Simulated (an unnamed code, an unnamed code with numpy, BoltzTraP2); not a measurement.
## Cs2Se: polar coupling, polarons and model mobilities

Estimate the carrier mobilities of Cs2Se from masses, dielectric constants, phonons and deformation potentials. The cell was relaxed beforehand at this level; its volume lies 11.0 % under that of the starting entry.

Method: DFT LDA, scalar-relativistic, plane waves, PAW, in the unnamed code.

## 1. The structure

The structure is cubic, space group Fm-3m (No. 225). Conventional cell: a = 8.131 Å, b = 8.131 Å, c = 8.131 Å, α = 90.00°, β = 90.00°, γ = 90.00°. Nearest to Cs lie 4 Se at 3.52 Å. Nearest to Se lie 8 Cs at 3.52 Å. Farther neighbours and most contacts between anions are not listed. That group holds within 0.01 Å; judged at 0.001 Å it is R-3m (No. 166).

## 2. Tighter thresholds

The runs that follow take small differences, which need a base closer to rest than an ordinary relaxation gives.

input.yaml reads:

```yaml
crystal:
  lattice:
    - [2.8758477687, 1.6603714834, 4.6911516908]
    - [-2.8758477687, 1.6603714834, 4.6911516908]
    - [0.0, -3.3207429668, 4.6911516908]
  atoms:
    - { symbol: Cs, position: [0.7498612266, 0.7498612266, 0.7498612266] }
    - { symbol: Cs, position: [0.2501387734, 0.2501387734, 0.2501387734] }
    - { symbol: Se, position: [1.0, 0.0, 0.0] }
kpoints:
  mp_grid: { grid: [6, 6, 6] }
hamiltonian:
  xc: lda
scf:
  occupations: { method: fixed }
output:
  forces: true
  stress: true
  eigenvalues: true
relax:
  adjacent_minimum: "off"
  f_tol: 0.001
  max_steps: 60
  cell: { stress_tol: 0.01 }
```

On the command line:

```console
dft run input.yaml --threads 2 --pin off --max-ram 5120MiB --backend cpu --events-out ev --progress --plain --runs-dir out
```

Numbers of over 12 decimals in the logs are rounded to 6 here.

The program printed:

```text
Engine: dft, aarch64-unknown-linux-gnu
Pseudopotentials: kind: paw
Pseudopotential: Cs, paw, valence charge 9, recommended cutoff 420 eV (normal), Cs.paw
Pseudopotential: Se, paw, valence charge 16, recommended cutoff 420 eV (normal), Se.paw
Functional definition: SPW92
  exchange = slater_x
  correlation = pw_c
Crystal: 3 atoms, lattice volume = 134.401 Å³
Basis set: ecut = 420 eV, 2685 PW (Γ)
[...]
cell:  # Å, volume = 134.1137 Å³
    - [2.873401, 1.658959, 4.689107]
    - [-2.873401, 1.658959, 4.689107]
    - [-4.46763586575034e-19, -3.317917, 4.689107]
  atoms:
    - { symbol: Cs, position: [0.749928, 0.749928, 0.749928] }
    - { symbol: Cs, position: [0.250072, 0.250072, 0.250072] }
    - { symbol: Se, position: [1.000000, -5.551115123125783e-17, 0.0] }
[key lines of the parts left out:]
SCF converged after 5 iterations
Free energy (F): -16396.429201 eV
Fermi energy:    4.591315 eV
P = ⅓ Tr σ = 0.0006 GPa (0.006 kbar)
```

It took 11 s on 2 threads of Arm Neoverse V1, shared host; peak memory 0.42 GiB.

Little changed from the start: no atom moved by 0.005 Å and no cell edge by 0.1 %.

This step gave:

| Item | Value |
| --- | --- |
| free energy | -16396.4292 eV |
| pressure | 6.26e-4 GPa |
| energy per atom | -5465.4764 eV |
| volume per atom | 44.70 Å³ |
| VBM k | 0, -0.5, -0.5 |
| CBM k | 0, 0, 0 |
| gap on the ground-state mesh | 1.722 eV |
| direct gap on the ground-state mesh | 2.424 eV |

## 3. Curvature at the band edges

Central differences along 13 directions give the curvature at each extremum. Two step lengths are used, which the caption names.

input.yaml reads:

```yaml
crystal:
  lattice:
    - [2.8734006119, 1.6589586168, 4.6891074186]
    - [-2.8734006119, 1.6589586168, 4.6891074186]
    - [0.0, -3.3179172335, 4.6891074186]
  atoms:
    - { symbol: Cs, position: [0.7499277987, 0.7499277987, 0.7499277987] }
    - { symbol: Cs, position: [0.2500722013, 0.2500722013, 0.2500722013] }
    - { symbol: Se, position: [1.0, 0.0, 0.0] }
kpoints:
  mp_grid: { grid: [6, 6, 6] }
hamiltonian:
  xc: lda
scf:
  occupations: { method: gaussian, width: 0.01 }
  n_extra_bands: 9
output:
  eigenvalues: true
  eigenstates:
    kpoints:
      - [0.0, 0.0, 0.0]
      - [0.003658527, -0.003658527, 0.0]
      - [0.002112252, 0.002112252, -0.004224503]
      - [0.005970357, 0.005970357, 0.005970357]
      - [0.004080557, -0.001093382, -0.002987175]
      - [0.001093382, -0.004080557, 0.002987175]
      - [0.006808649, 0.00163471, 0.00422168]
      - [-0.00163471, -0.006808649, -0.00422168]
      [... 151 more points cut here ...]
checkpoint:
  read: start.run
  write: ck
  compress: false
  write_wavefunctions: false
  write_every: 100000
```

The program printed:

```text
[...]
Crystal: 3 atoms, lattice volume = 134.114 Å³
Basis set: ecut = 420 eV, 2685 PW (Γ)
Bands: 26, of which v1, the nominal top of the filled ones, is band 17 counted from 1 (16 counted from 0)
Symmetry: 12 space group operations
[...]
k-points: 32 of 216
[...]
--- Band table (eV; the first three rows and the last of 32) ---
  k-point 0: bands = [... 13 lower, -3.1347, 3.8420, 3.8420, 3.8427, 6.3137, 7.7861, 7.7861, 10.1609, ... 5 higher]
  k-point 1: bands = [... 13 lower, -3.0928, 3.8517, 3.9359, 3.9365, 6.8561, 7.9981, 7.9992, 9.4821, ... 5 higher]
  k-point 2: bands = [... 13 lower, -3.0905, 4.0395, 4.1402, 4.1405, 7.7173, 8.5283, 8.5325, 9.1045, ... 5 higher]
  k-point 31: bands = [... 13 lower, -3.1373, 4.2051, 4.2525, 4.2525, 7.8724, 8.8869, 8.8869, 9.2771, ... 5 higher]
[key lines of the parts left out:]
SCF converged after 3 iterations
Free energy (F): -16396.429201 eV
Fermi energy:    5.452532 eV
```

Wall time 11 s (2 threads); peak memory 0.51 GiB.

Numbers from this step:

- gap: 1.722 eV
- least direct gap at the extrema: 2.424 eV

Principal masses from central differences at 0.008 and 0.03 1/Å; none where several bands meet, where no mass tensor could be fitted or where the gap at the point is too small for a parabola. Band extrema:

```csv
band,point,k1,k2,k3,valleys in the zone,degeneracy,E - E_VBM (eV),direct gap there (eV),m1 (m_e),m2 (m_e),m3 (m_e),DOS mass of one valley (m_e),conductivity mass (m_e),non-parabolicity (1/eV)
conduction,Γ,0,0,0,1,1,1.722,2.471,0.308,0.308,0.308,0.308,0.308,-
conduction,F,0,-0.5,-0.5,3,1,2.424,2.424,0.52,1.09,1.09,0.854,0.8,-
valence,F,0,-0.5,-0.5,3,2,0,2.424,-,-,-,-,-,-
```

The refined gap is 1.722 eV, within a few meV of the value on the ground-state mesh. Spin–orbit coupling is left out, and with these heavy atoms it can move the edges and change the masses.

## 4. Deformation potentials

Levels of different cells share no zero. Differences between bands need none; single edges are taken against the potential at the nuclei and a deep semicore band.

This step: DFT LDA, scalar-relativistic, plane waves, PAW (unnamed code with numpy post-processing).

This step gave:

| Quantity | Value |
| --- | --- |
| conduction volume potential | -1.632 eV, from the deepest semicore band |
| valence volume potential | -0.042 eV, from the deepest semicore band |
| longitudinal constants | 23.1, 23.1, 22.4 GPa, along x, y and z of the run's Cartesian frame, ions relaxed |
| modulus for uniform scaling (Voigt) | 16.3 GPa |
| bulk modulus | 16.3 GPa |
| volume deformation potential of the gap | -1.59 eV, dE_gap/dlnV |
| pressure coefficient of the gap | 97.5 meV/GPa |

Central differences at +-0.005; hydro per unit volume strain; mean over a degenerate set; potential at the nuclei: smooth potential under a Gaussian of 0.2 Å, mean over atoms; neither reference gives absolute potentials. Deformation, by row:

```csv
strain,band,point,kx (Å⁻¹),ky (Å⁻¹),kz (Å⁻¹),"dE/d(strain), from the electrostatic potential at the nuclei (eV)",the same from the deepest semicore band (eV),lowest branch less the mean (eV),highest branch less the mean (eV)
hydro,conduction,Γ,0,0,0,-0.815,-1.632,-,-
hydro,valence,F,0.547,0.316,-0.447,0.775,-0.042,-0.004,0.004
xx,conduction,Γ,0,0,0,-0.815,-1.635,-,-
xx,valence,F,0.547,0.316,-0.447,0.794,-0.026,-0.465,0.465
xx,valence,F,0,-0.631,-0.447,0.738,-0.082,-0.13,0.13
zz,conduction,Γ,0,0,0,-0.814,-1.632,-,-
zz,valence,F,0.547,0.316,-0.447,0.78,-0.038,-0.086,0.086
```

One per cent more volume, by uniform scaling, moves the gap of 1.72 eV by -16 meV.

## 5. Linear response at Γ

Polar scattering is set by the two dielectric constants and the longitudinal optical modes, which linear response at the zone centre gives.

This step: DFT LDA, scalar-relativistic, plane waves, PAW (unnamed code).

input.yaml, the sections that differ from step 3:

```yaml
scf:
  occupations: { method: fixed }
output:
  eigenvalues: true
phonons:
  method: dfpt
  dielectric: true
  rigid_motions: translations
# crystal, kpoints, hamiltonian: as in step 3
# checkpoint: removed
```

The program printed:

```text
[...]
Crystal: 3 atoms, lattice volume = 134.114 Å³
Basis set: ecut = 420 eV, 2685 PW (Γ), exchange–correlation on 80×80×80 points (8 copies of the dense FFT grid, shifted against one another)
Bands: 21, of which v1, the nominal top of the filled ones, is band 17 counted from 1 (16 counted from 0)
[... 1 set-up line as in the run before ...]
k-points: 68 of 216 (irreducible under 2 space group operations, time reversal used)
[...]
optical modes at Γ + LO–TO along q̂ = [1.0000, 0.0000, 0.0000]:
      ω (cm⁻¹)  modes    IR ((D/Å)²/amu)
[...]
optical modes at Γ + LO–TO along q̂ = [0.0000, 1.0000, 0.0000]:
      ω (cm⁻¹)  modes    IR ((D/Å)²/amu)
[...]
optical modes at Γ + LO–TO along q̂ = [0.0000, 0.0000, 1.0000]:
      ω (cm⁻¹)  modes    IR ((D/Å)²/amu)
         61.26      1             0.0000
         61.28      2             0.0000
        100.16      2             3.3025
        129.63      1             1.6509
[key lines of the parts left out:]
SCF converged after 9 iterations
Free energy (F): -16396.429202 eV
Fermi energy:    4.591315 eV
```

The job ended after 1.8 min (2 threads; peak memory 1.2 GiB).

This step gave:

```yaml
vbm_k: -0.5, -0.5, 0
point_group: -3m
```

ε∞:

```
3.88 0.00 0.00
0.00 3.88 0.00
0.00 0.00 3.88
```

ε₀ (ions relaxed, fixed cell):

```
6.50 0.00 0.00
0.00 6.50 0.00
0.00 0.00 6.50
```

Born charge (rows field, columns displacement) (e), principal values of the symmetric part by kind of site:

```csv
atom,atoms with these values,low,middle,high,mean
Cs1,2,1.04,1.04,1.04,1.04
Se3,1,-2.09,-2.09,-2.09,-2.09
```

In full for Cs1:

```
1.04 0.00 0.00
0.00 1.04 0.00
0.00 0.00 1.04
```

No LO-TO term; unit eigenvectors of the mass-weighted matrix. The modes at Γ (shares of kinetic energy by element, %):

```csv
mode,frequency (cm⁻¹),symmetry,Cs %,Se %
1,0.0,-,77,23
2,0.0,-,77,23
3,0.0,-,77,23
4,61.3,-,100,0
5,61.3,-,100,0
6,61.3,-,100,0
7,100.2,-,23,77
8,100.2,-,23,77
9,100.2,-,23,77
```

Displacements in mode 4 (61.3 cm⁻¹), the largest set to 1:
```
Cs1  0.00  0.00 -1.00
Cs2  0.00  0.00  1.00
Se3  0.00  0.00  0.00
```

Displacements in mode 9 (100.2 cm⁻¹), the largest set to 1:
```
Cs1  0.00  0.00 -0.30
Cs2  0.00  0.00 -0.30
Se3  0.00  0.00  1.00
```

The ions raise the dielectric constant from 3.88 to 6.50, as means over the axes. At Γ itself the modes leave out the LO-TO term; with it the longitudinal polar modes lie above their transverse partners.

## 6. Models fed with these numbers

The masses and dielectric data now enter closed formulas: Feynman's polaron for polar coupling, and, with the potentials and the stiffness, relaxation times for acoustic, polar and impurity scattering.

This step: DFT LDA, scalar-relativistic, plane waves, PAW (unnamed code with numpy post-processing).

This step gave:

```yaml
electron_hydrogenic_level: 99.2 meV, effective-mass donor or acceptor, conductivity mass and static constant
electron_bohr_radius: 11.2 Å
```

Parabolic valleys; elastic rates added, polar scattering with in-scattering (Rode's ladder). Electrons at 300 K, model:

```csv
n = N_ionised (cm^-3),mobility (cm²/Vs),|S| (uV/K),conductivity (S/cm),power factor (uW/cm K²)
1.00e15,85,955,0.0136,0.0124
1.00e16,84.1,758,0.135,0.0773
1.00e17,80.2,564,1.29,0.409
1.00e18,71.6,375,11.5,1.62
1.00e19,66.2,188,106,3.75
1.00e20,61.4,58,983,3.31
```

Isotropic Froehlich model, one effective LO mode; binding, v, w, mass and radius near 0 K, while the mobility takes v and w at 300 K. Polarons, by row:

```csv
carrier,Froehlich alpha,alpha hw (meV),Feynman binding energy (meV),v,w,model mass v²/w² (band masses),radius (Å),Hellwarth mobility at 300 K (cm²/Vs)
electron,1.67,26.9,27.6,3.15,2.72,1.34,53.7,63.8
hole,4.52,72.6,78.6,3.82,2.19,3.03,11.1,2.03
```

300 K, model. Mobility, electron, mobility against carriers:

```csv
carriers (cm^-3),"mobility, electron, mobility (cm²/Vs)"
1.0e15,85
1.0e16,84.1
1.0e17,80.2
1.0e18,71.6
1.0e19,66.2
1.0e20,61.4
```

Models at n = N_ionised = 1e16 cm^-3; no intervalley or optical deformation scattering. Table of electron mobility by temperature; values in cm²/Vs:

```csv
temperature (K),Hellwarth polaron,acoustic,polar optical,impurity,total
100,163,51900,358,5390,288
150,104,28300,170,8410,156
200,82.4,18400,120,11700,115
300,63.8,10000,86.1,18900,84.1
400,54.7,6500,72.2,26900,70.7
500,49,4650,63.9,35500,62.5
700,41.8,2810,53.9,54100,52.3
```

Models at n = N_ionised = 1e16 cm^-3; no intervalley or optical deformation scattering. Table of hole mobility, Hellwarth polaron by temperature:

```csv
temperature (K),"hole mobility, Hellwarth polaron (cm²/Vs)"
100,3.97
150,2.73
200,2.35
300,2.03
400,1.88
500,1.77
700,1.62
```

Formulas: α = (e²/4πε₀ħ)(1/ε∞ − 1/ε₀)√(m/2ħω) with the density-of-states mass of one valley; Feynman's variational v and w at temperature (Ōsaka), with Hellwarth's mobility on the conductivity mass; acoustic rate ∝ D² kT g(E)/C; Brooks–Herring impurities; elastic rates added at each energy, and the polar term solved with its in-scattering on Rode's ladder of energies E ± ħω; hydrogenic level 13.6 eV · m/ε₀² on the conductivity mass. The relaxation-time rows were computed again from the same inputs, since a first pass had left out the in-scattering and read low.

The models took:

| Property | Result |
| --- | --- |
| masses from | DFT LDA, scalar-relativistic, plane waves, PAW  |
| coupling from | DFT LDA, scalar-relativistic, plane waves, PAW  |
| ε∞ | 3.883  |
| ε static | 6.5  |
| LO energy | 16.07 meV, effective (Hellwarth-Biaggio B) |
| longitudinal modulus | 22.9 GPa |
| potential reference | deepest semicore band  |
| electron DOS mass | 0.308 m_e, one valley and band |
| electron conductivity mass | 0.308 m_e |
| electron valleys or bands | 1  |
| electron deformation potential | 1.63 eV (0.5 at least) |
| hole DOS mass | 2.24 m_e, one valley and band |
| hole conductivity mass | 2.14 m_e |
| hole valleys or bands | 6  |

## 7. Results

| Quantity | Value |
| --- | --- |
| electron polaron | α = 1.67, binding 27.6 meV, Hellwarth mobility (polar modes) 63.8 cm²/Vs at 300 K |
| hole polaron | α = 4.52, binding 78.6 meV, Hellwarth mobility (polar modes) 2.03 cm²/Vs at 300 K |
| electron mobility, model, 300 K, 1e17 cm⁻³ | 80.2 cm²/Vs |
| electron hydrogenic level | 99.2 meV, effective-mass donor or acceptor, conductivity mass and static constant |
| electron bohr radius | 11.2 Å |

What this shows: The relaxation-time mobilities include in-scattering, computed again from the inputs after a first pass without it. Both carriers couple with intermediate strength, and form large polarons of raised mass. No relaxation-time mobility is given for the hole: its polar coupling is too strong for a scattering picture. The continuum model cannot tell whether a carrier traps itself on a few atoms, as holes do in many halides and oxides. Two models stand side by side: the polaron model dresses the carrier and counts polar modes alone, while the relaxation-time model keeps the bare mass and adds acoustic and impurity scattering, so their mobilities need not agree. Hellwarth's formula also reads low where kT is well under the phonon energy, by about 3kT/2ħω. For electrons at 300 K and 1e16 cm⁻³ the polar optical scattering limits the model's mobility. These are closed-form models on parabolic, isotropic bands, good for trends. They leave out intervalley, optical deformation and piezoelectric scattering, so where polar coupling is weak the mobilities can be several times too high, for holes up to ten times. Semilocal functionals usually give gaps that are too small, and light masses that are too light along with them. Spin–orbit coupling is left out, which can shift and split bands of the heavier elements. If the crystal is layered, the relaxed spacing and all that follows from it lack the dispersion forces that bind the layers. The relaxation ended in space group Fm-3m.

[Launcher and loader lines and one remark on files are left out of these logs.]

[Logs are printed without paths, hosts, clocks, repeated set-up lines and the standing remarks that a program may print on its own settings, such as how far it seeks lower states.]

[Hosts, paths, dates, database ids (printed as entryN), source tags and the programs' standing remarks are cut or masked in the printed files.]
